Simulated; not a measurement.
**CdBr2 (layers cut from the bulk crystal): the gap up the ladder of methods**

Which level of theory is worth its cost for the gap of CdBr2 (layers cut from the bulk crystal)?

Main program and level: unnamed code; density functionals, hybrids and G0W0, plane waves, PAW.

Most raw output is cut from this account.

## Step 1: The structure

The cell holds 6 atoms: 4 Br and 2 Cd. Its edges and angles: a = 3.917 Å, b = 3.917 Å, c = 41.600 Å, α = 90.0°, β = 90.0°, γ = 120.0°. It derives from CdBr2. Regions: layer 1, 3 atoms (2 Br and 1 Cd); layer 2, 3 atoms (2 Br and 1 Cd). Vacuum lies along c.

The structure was relaxed with PBEsol-D3(BJ). At the settings of the band run the largest force is still 0.05 eV/Å. The runs that relaxed it are not among those shown. The default PAW set here is soft_2. Its files were made with PBE. The Coulomb interaction is cut off across the vacuum.

## Step 2: PBEsol on the 6×6×1 mesh

Levels along a band path, at the cheap level, show where the edges lie and whether the meshes to come will hold them.

This step: DFT, PBEsol, plane waves, PAW.

Contents of input.yaml:

```yaml
crystal:
  lattice:
    - [3.916923109, 0.0, 0.0]
    - [-1.9584615545, 3.392154917, 0.0]
    - [0.0, 0.0, 41.6]
  atoms:
    - { symbol: Br, position: [0.0, 0.0, 0.389218264] }
    - { symbol: Cd, position: [0.3333333333, 0.6666666667, 0.4270368517] }
    - { symbol: Br, position: [0.6666666667, 0.3333333333, 0.4646310689] }
    - { symbol: Br, position: [0.0, 0.0, 0.5353627557] }
    - { symbol: Cd, position: [0.6666666667, 0.3333333333, 0.572966404] }
    - { symbol: Br, position: [0.3333333333, 0.6666666667, 0.610781736] }
  periodic: [true, true, false]
kpoints:
  mp_grid: { grid: [6, 6, 1] }
  band_path:
    path:
      - [0, 0, 0]
      - [0.5, 0, 0]
      - [0.3333333333333, 0.3333333333333, 0]
      - [0, 0, 0]
    npoints: 10
hamiltonian:
  xc: pbesol
scf:
  occupations: { method: fermi_dirac, width: 0.02 }
  n_extra_bands: 6
output:
  eigenvalues: true
  forces: true
  stress: true
  write_density: true
  write_potential: true
  elf: true
  volumetric_format: npy
```

Command:

```sh
$ dft run input.yaml --threads 4 --pin off --max-ram 17510MiB --backend cpu --events-out ev --progress --plain --runs-dir out
```

The job ended after 11 s (4 threads of Arm Neoverse V2, shared host; peak memory 1 GiB).

This step gave:

```yaml
filled_bands: 34
gap: 3.071 eV
valence_top_at: Γ
conduction_bottom_at: Γ
least_direct_gap: 3.071 eV
cell_height: 41.6 Å
thickness_between_outer_atoms: 9.217 Å
ionisation_potential_top_face: 7.079 eV
electron_affinity_top_face: 4.008 eV
```

The gap is direct, at Γ.

## Step 3: PBEsol+SOC on the 6×6×1 mesh

Spin-orbit coupling can split or shift the edges; a non-collinear run measures by how much.

This step: DFT, PBEsol with spin-orbit coupling, plane waves, PAW.

input.yaml, the sections that differ from step 2:

```yaml
kpoints:
  mp_grid: { grid: [6, 6, 1] }
  band_path:
    path: [[0.0, 0.0, 0.0], [0.5, 0.0, 0.0], [0.3333333333, 0.3333333333, 0.0]]
    npoints: 1
scf:
  occupations: { method: fixed }
  n_extra_bands: 12
magnetization:
  noncollinear: true
  spin_orbit: true
output:
  eigenvalues: true
  forces: true
  stress: true
# crystal, hamiltonian: as in step 2
```

Elapsed: 39 s, on 4 threads; peak memory 2.9 GiB.

Numbers from this step:

| Property | Result |
| --- | --- |
| gap | 2.913 eV |
| valence top at | Γ |
| conduction bottom at | Γ |
| least direct gap | 2.913 eV |
| cell height | 41.6 Å |
| thickness between outer atoms | 9.217 Å |
| ionisation potential (top face) | 6.913 eV |
| electron affinity (top face) | 3.999 eV |

The gap stands −0.16 eV against PBEsol.

## Step 4: HSE06 on the 3×3×1 mesh

HSE06 mixes in a quarter of exact exchange at short range. Exchange couples all pairs of k points, which makes a full band path dear, so levels are read on the mesh and at chosen points.

This step: DFT, HSE06, plane waves, PAW.

Edit input.yaml of step 3 so:

```diff
@@ -14,3 +14,3 @@
 kpoints:
-  mp_grid: { grid: [6, 6, 1] }
+  mp_grid: { grid: [3, 3, 1] }
   band_path:
@@ -19,12 +19,7 @@
 hamiltonian:
-  xc: pbesol
+  xc: hse06
 scf:
   occupations: { method: fixed }
-  n_extra_bands: 12
-magnetization:
-  noncollinear: true
-  spin_orbit: true
+  n_extra_bands: 6
 output:
   eigenvalues: true
-  forces: true
-  stress: true
```

It took 79 s on 4 threads; peak memory 4 GiB; 4.7 min of CPU time.

This step gave:

```
gap                             : 4.423 eV
valence top at                  : Γ
conduction bottom at            : Γ
least direct gap                : 4.423 eV
ionisation potential (top face) : 7.887 eV
electron affinity (top face)    : 3.464 eV
```

The gap stands +1.35 eV against PBEsol.

## Step 5: G0W0@PBEsol, 6×6×1 mesh, 657 empty bands, screening to 65 eV

Now the one-shot GW correction: screening in the RPA, then the self-energy of the levels asked for.

This step: G0W0 on PBEsol, plane waves, PAW.

Edit input.yaml of step 4 so:

```diff
@@ -14,12 +14,13 @@
 kpoints:
-  mp_grid: { grid: [3, 3, 1] }
-  band_path:
-    path: [[0.0, 0.0, 0.0], [0.5, 0.0, 0.0], [0.3333333333, 0.3333333333, 0.0]]
-    npoints: 1
+  mp_grid: { grid: [6, 6, 1] }
 hamiltonian:
-  xc: hse06
+  xc: pbesol
 scf:
   occupations: { method: fixed }
-  n_extra_bands: 6
-output:
-  eigenvalues: true
+  convergence: { dr2_threshold: 1.0e-10 }
+gw:
+  n_empty_bands: 657
+  ecut_chi: 65.0
+  qp_bands: [v2, c2]
+  qp_kpoints: band_edges
+  screening: { model: contour_deformation }
```

Wall time 17 min (4 threads); peak memory 9.8 GiB; 67 min of CPU time.

Numbers from this step:

```
bands summed                                 : 691
plane waves in the screening matrix          : 709
G0W0 gap on the mesh                         : 4.980 eV
k of the valence top                         : 0, 0, 0
k of the conduction bottom                   : 0, 0, 0
starting gap on the mesh                     : 3.071 eV
least direct G0W0 gap on the computed points : 4.980 eV
```

The gap on the mesh goes from 3.07 eV to 4.98 eV, a correction of +1.91 eV. Between the two edge states, bare exchange in place of the xc potential would open the gap by 7.46 eV, and correlation takes back 5.55 eV.

## Step 6: All levels together

Times are wall times on 4 threads of Arm Neoverse V2, shared host, good to a factor of about two. G0W0 rows are gaps on the mesh, lowered by the amount that the mesh misses the start's edges, a rough step that assumes the same correction there, and left as they are where G0W0 moved an edge. Each GW time includes its own self-consistent start, and the row with a band path holds that path's cost.

```tsv
level	mesh	empty bands, cutoff	gap (eV)	least direct gap (eV)	time
PBEsol	6×6×1	-	3.07	3.07	11 s
PBEsol+SOC	6×6×1	-	2.91	2.91	39 s
HSE06	3×3×1	-	4.42	4.42	79 s
G0W0@PBEsol	6×6×1	657, 65 eV	4.98	-	17 min
```

## Step 7: What came out

```yaml
pbesol: 3.07 eV
pbesol_soc: 2.91 eV
hse06: 4.42 eV
g0w0_pbesol: 4.98 eV (691 bands)
how_g0w0_is_read: gap on the mesh, lowered by the amount that the mesh misses the start's edges, a rough step that assumes the same correction there
known_limits: not at the basis limit; coarse mesh for a sheet; no spin-orbit coupling
```

No functional comes within 0.25 eV of G0W0@PBEsol. Of the functionals, HSE06 lies nearest G0W0@PBEsol (−0.56 eV), at 0.078 times its time. Spin-orbit coupling changes the PBEsol gap by −0.16 eV; only rows marked SOC hold it. Bands and cutoff are finite, so the gap is not at the basis limit. The miss can reach some tenths of an eV and take either sign; the mesh is an error of its own. The mesh in the plane is coarse for a sheet; gap and any exciton binding can still move on denser ones.

[Paths, hosts, dates, memory and timing lines, banners, echoed tables and standing remarks are left out of the program output.]

[Logs are printed without paths, hosts, clocks, repeated set-up lines and the standing remarks that a program may print on its own settings, such as how far it seeks lower states.]

[Runs of the session that timed out or met a known fault of the program may be left out.]

[Cells called generated may have been cut or substituted from an entry of the Crystallography Open Database or the Materials Project.]

[Hosts, paths, dates, database ids (printed as entryN), source tags and the programs' standing remarks are cut or masked in the printed files.]
